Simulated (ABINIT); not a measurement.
CaO (P6_3/mmc), treated twice.

```xyz
4
Lattice="3.9920 0.0000 0.0000 -1.9960 3.4572 0.0000 0.0000 0.0000 4.7848" Properties=species:S:1:pos:R:3 pbc="T T T"
Ca    0.0000    2.3048    3.5886
Ca    1.9960    1.1524    1.1962
O     0.0000    2.3048    1.1962
O     1.9960    1.1524    3.5886
```

The cell and positions are those that the Materials Project relaxed with its own functionals (PBE, PBE+U or r2SCAN), kept fixed. This is not the form that CaO usually takes at ambient conditions.

The first (ABINIT, G0W0 on LDA, norm-conserving files, 3×3×2 mesh, 59 bands, screening to 106.1 eV, Godby-Needs plasmon pole) moved the gap on the mesh from 3.02 eV to 4.54 eV.

**Question.** What gap does the second give (ABINIT, evGW0 on LDA, norm-conserving files, 3×3×2 mesh, 59 bands, screening to 106.1 eV, Godby-Needs plasmon pole, carried to self-consistency)?

4.81 eV, that is +0.27 eV from the first. Updating the levels in G widens the gap a little.

The 3×3×2 mesh is coarse for this cell, which bears on the long-range parts of exchange and screening.

Wall times in the study that this comes from, which may hold more runs than are used here (ABINIT, LDA, CaO, 4 atoms, cutoff 36 Ha), all on 8 MPI ranks of Arm Neoverse V1, shared host:

| run | k-mesh | bands | screening cutoff | frequencies | runs | wall time |
| --- | --- | --- | --- | --- | --- | --- |
| SCF | 6×6×4 | – | – | – | 1 | 17 s |
| states at fixed density | 3×3×2 | 63 | – | – | 1 | 9.1 s |
| screening | 3×3×2 | 59 | 3.9 Ha | plasmon pole | 1 | 5.7 s |
| G0W0 self-energy | 3×3×2 | 59 | 3.9 Ha | plasmon pole | 1 | 2.7 s |
| evGW0 self-energy, one cycle | 3×3×2 | 59 | 3.9 Ha | plasmon pole | 3 | 16 s each |

Each time is that of one step. Some steps read the files of earlier runs, which need not all be listed here.

[Paths, hosts, dates, memory and timing lines, banners, echoed tables and standing remarks are left out of the program output.]

[Logs are printed without paths, hosts, clocks, repeated set-up lines and the standing remarks that a program may print on its own settings, such as how far it seeks lower states.]

[Runs of the session that timed out or met a known fault of the program may be left out.]

[Hosts, paths, dates, database ids (printed as entryN), source tags and the programs' standing remarks are cut or masked in the printed files.]

[G0W0 gaps are taken among the corrected bands and points alone; a level outside them can change the order at an edge.]

[Where the unnamed code stands beside ABINIT at settings called matched, ABINIT's density can come from a denser mesh and the files from another edition; pairs whose starting gaps differed by over 0.03 eV were left out, so agreement reads better than it is.]
